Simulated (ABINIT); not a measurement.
# Beyond one shot: LiBr (P6_3mc), part 3 of 3

Wanted: G0W0 and self-consistent gaps of LiBr (P6_3mc), with the cost of the cycles.

ABINIT 10.8.3; LDA and many-body steps on it, plane waves. Known limits of the many-body steps: not at the basis limit; no spin-orbit coupling; coarse k mesh.

So far. Step 10 (evGW, cycle 1): Against G0W0 in ABINIT (3×3×2 mesh, 75 bands, screening to 106.1 eV, Godby-Needs plasmon pole), the gap moves by +0.855 eV. Step 13 (evGW, cycle 2): Against the cycle before, the gap moves by +0.072 eV.

**15. Screening, 3×3×2 mesh, 75 bands, screening to 106.1 eV**

This step: RPA screening on LDA from quasiparticle energies, plane waves, norm-conserving pseudopotentials.

File run.abi:

```
acell 3*1.0 Angstrom
rprim 
  4.139870978409 -0.000000000002 0.000000000000
  -2.069935489203 3.585233435693 0.000000000000
  0.000000000000 0.000000000000 6.693291490000
ntypat 2
znucl 3 35
natom 4
typat 1 1 2 2
xred 
  0.666666666667 0.333333333333 0.876875240000
  0.333333333333 0.666666666667 0.376875240000
  0.666666666667 0.333333333333 0.498122760000
  0.333333333333 0.666666666667 0.998122760000
pp_dirpath "pseudos"
pseudos "Li.upf, Br.upf"
ecut 33
ngkpt 3 3 2
nshiftk 1
shiftk 0 0 0
kptopt 1
chksymbreak 0
istwfk *1
occopt 1
irdwfk 1
optdriver 3
nband 75
ecuteps 3.9
inclvkb 2
awtr 1
symchi 1
irdqps 1
gwcalctyp 10
nqptdm 5
qptdm 
  0.3333333333 0.0000000000 0.0000000000
  0.3333333333 0.3333333333 0.0000000000
  0.0000000000 0.0000000000 0.5000000000
  0.3333333333 0.0000000000 0.5000000000
  0.3333333333 0.3333333333 0.5000000000
indata_prefix "in"
outdata_prefix "out"
tmpdata_prefix "tmp"
```

File mrgscr.stdin:

```
2
merged
q0_SCR
out_SCR
1
```

Run with:

```
$ OMP_NUM_THREADS=1 mpirun -n 4 abinit run.abi > log; mrgscr < mrgscr.stdin
```

Numbers of over 12 decimals in the logs are rounded to 6 here.

Output:

```text
.Version 10.8.3 of ABINIT. v10.8.2 released Aug 2026.

 Symmetries : space group P6_3 m c (#186); Bravais hP (primitive hexag.)
[... echo of the input left out ...]
== DATASET  1 ==================================================================
-   mpi_nproc: 4, omp_nthreads: 1 (-1 if OMP is not activated)

--- !DatasetInfo
iteration_state: {dtset: 1, }
dimensions: {natom: 4, nkpt: 6, mband: 75, nsppol: 1, nspinor: 1, nspden: 1, mpw: 6102, }
cutoff_energies: {ecut:  33.0, pawecutdg:  -1.0, }
[...]
q-point number  1        q = ( 0.333333, 0.000000, 0.000000) [r.l.u.]
--------------------------------------------------------------------------------
[... chi0 elements left out ...]
  Average fulfillment of the sum rule on Im[epsilon] for q-point    2 :     89.15  [%]

--------------------------------------------------------------------------------
  q-point number  2        q = ( 0.333333, 0.333333, 0.000000) [r.l.u.]
--------------------------------------------------------------------------------
[... chi0 elements left out ...]
  Average fulfillment of the sum rule on Im[epsilon] for q-point    3 :     84.06  [%]

 [... 3 further q-points ...]
```

Run time: 17 s. Hardware: 4 MPI ranks of Intel Xeon Platinum 8259CL at 2.50GHz (Skylake/Cascade Lake), shared host; peak memory 0.71 GiB; 69 s of CPU time.

Numbers from this step:

- plasma frequency: 16.66 eV
- plane waves in the screening matrix: 251

This screening reads the quasiparticle levels of the cycle before.

**16. evGW, cycle 3**

This step: evGW on LDA, plane waves, norm-conserving pseudopotentials.

run.abi, as its differences from that of step 15:

```diff
@@ -25,12 +25,10 @@
 irdwfk 1
-optdriver 3
+optdriver 4
 nband 75
-ecuteps 3.9
-inclvkb 2
-awtr 1
-symchi 1
-irdqps 1
 gwcalctyp 10
-nqptdm 5
-qptdm 
+ecutsigx 33
+symsigma 1
+nkptgw 6
+kptgw 
+  0.0000000000 0.0000000000 0.0000000000
   0.3333333333 0.0000000000 0.0000000000
@@ -40,2 +38,13 @@
   0.3333333333 0.3333333333 0.5000000000
+bdgw 
+  1 18
+  1 18
+  1 18
+  1 18
+  1 18
+  1 18
+ecuteps 3.9
+irdscr 1
+ppmodel 1
+irdqps 1
 indata_prefix "in"
```

Run with:

```
$ OMP_NUM_THREADS=1 mpirun -n 4 abinit run.abi > log
```

Output:

```text
.Version 10.8.3 of ABINIT. v10.8.2 released Aug 2026.

 Symmetries : space group P6_3 m c (#186); Bravais hP (primitive hexag.)
[... echo of the input left out ...]
== DATASET  1 ==================================================================
-   mpi_nproc: 4, omp_nthreads: 1 (-1 if OMP is not activated)

--- !DatasetInfo
iteration_state: {dtset: 1, }
dimensions: {natom: 4, nkpt: 6, mband: 75, nsppol: 1, nspinor: 1, nspden: 1, mpw: 6102, }
cutoff_energies: {ecut:  33.0, pawecutdg:  -1.0, }
[...]
.  kptgw no:  4; Maximum DeltaE = (  -0.056   0.005) for band index:  3
.  kptgw no:  5; Maximum DeltaE = (  -0.033  -0.010) for band index:  3
.  kptgw no:  6; Maximum DeltaE = (  -0.036  -0.025) for band index:  3

== END DATASET(S) ==============================================================
================================================================================

 -outvars: echo values of variables after computation  --------
           etotal      0.0000000000E+00
            nband          75
             nkpt           6
          spgroup         186
 [... the other variables as echoed above ...]

 Calculation completed.
```

Wall time 99 s (4 MPI ranks); peak memory 1.5 GiB.

This step gave:

```
quasiparticle gap on the mesh                         : 7.979 eV
gap of the density functional on the mesh             : 4.634 eV
k of the valence top                                  : 0, 0, 0
k of the conduction bottom                            : 0, 0, 0
least direct quasiparticle gap on the computed points : 7.979 eV
```

Against the cycle before, the gap moves by +0.006 eV.

**17. Side by side**

Times are wall times on 4 MPI ranks of Intel Xeon Platinum 8259CL at 2.50GHz (Skylake/Cascade Lake), shared host, good to a factor of about two. A run's time includes the screening step that it read.

| run | mesh | bands | screening cutoff (eV) | DFT gap (eV) | gap on the mesh (eV) | direct (eV) | ε∞ used | time |
| --- | --- | --- | --- | --- | --- | --- | --- | --- |
| G0W0 | 3×3×2 | 75 | 106.1 | 4.634 | 7.046 | 7.046 | 2.81 | 34 s |
| evGW0, cycle 1 | 3×3×2 | 75 | 106.1 | 4.634 | 7.528 | 7.528 | 2.81 | 2.3 min |
| evGW0, cycle 2 | 3×3×2 | 75 | 106.1 | 4.634 | 7.391 | 7.391 | 2.81 | 2.3 min |
| evGW0, cycle 3 | 3×3×2 | 75 | 106.1 | 4.634 | 7.399 | 7.399 | 2.81 | 2.2 min |
| evGW, cycle 1 | 3×3×2 | 75 | 106.1 | 4.634 | 7.901 | 7.901 | 2.38 | 2.3 min |
| evGW, cycle 2 | 3×3×2 | 75 | 106.1 | 4.634 | 7.973 | 7.973 | 2.33 | 2.5 min |
| evGW, cycle 3 | 3×3×2 | 75 | 106.1 | 4.634 | 7.979 | 7.979 | 2.32 | 2.1 min |

**18. Summary of results**

- G0W0: 7.046 eV
- evGW0, cycle 1: 7.528 eV
- evGW0, cycle 2: 7.391 eV
- evGW0, cycle 3: 7.399 eV
- evGW, cycle 1: 7.901 eV
- evGW, cycle 2: 7.973 eV
- evGW, cycle 3: 7.979 eV
- known limits: not at the basis limit; no spin-orbit coupling; coarse k mesh

In words: Only the bands that the input lists are updated; the others, empty or deep, keep the functional's energies or take a rigid shift. The evGW loop starts from the last levels of evGW0, so its cycles and time come on top of those. evGW0 ends at 7.40 eV, +0.35 eV from G0W0, after 3 cycles that took 5.6 min beside the first screening; the last moved the gap by 0.008 eV. evGW ends at 7.98 eV, +0.93 eV from G0W0, after 3 cycles that took 6.8 min beside the first screening; the last moved the gap by 0.006 eV. The first cycle of evGW0 takes the full correction, without the factor Z, so it overshoots the one-shot value. Bands and cutoff are finite, so the gap is not at the basis limit. The miss can reach some tenths of an eV and take either sign; the mesh is an error of its own. The 3×3×2 mesh is coarse for this cell, which bears on the long-range parts of exchange and screening. In the updated screening the q = 0 part is built from Kohn-Sham bands under a rigid shift, the other q from the quasiparticle levels. The many-body steps are scalar-relativistic: spin-orbit coupling is not in them.

[Paths, hosts, dates, memory and timing lines, banners, echoed tables and standing remarks are left out of the program output.]

[Logs are printed without paths, hosts, clocks, repeated set-up lines and the standing remarks that a program may print on its own settings, such as how far it seeks lower states.]

[Runs of the session that timed out or met a known fault of the program may be left out.]

[Hosts, paths, dates, database ids (printed as entryN), source tags and the programs' standing remarks are cut or masked in the printed files.]

[G0W0 gaps are taken among the corrected bands and points alone; a level outside them can change the order at an edge.]

[Where the unnamed code stands beside ABINIT at settings called matched, ABINIT's density can come from a denser mesh and the files from another edition; pairs whose starting gaps differed by over 0.03 eV were left out, so agreement reads better than it is.]
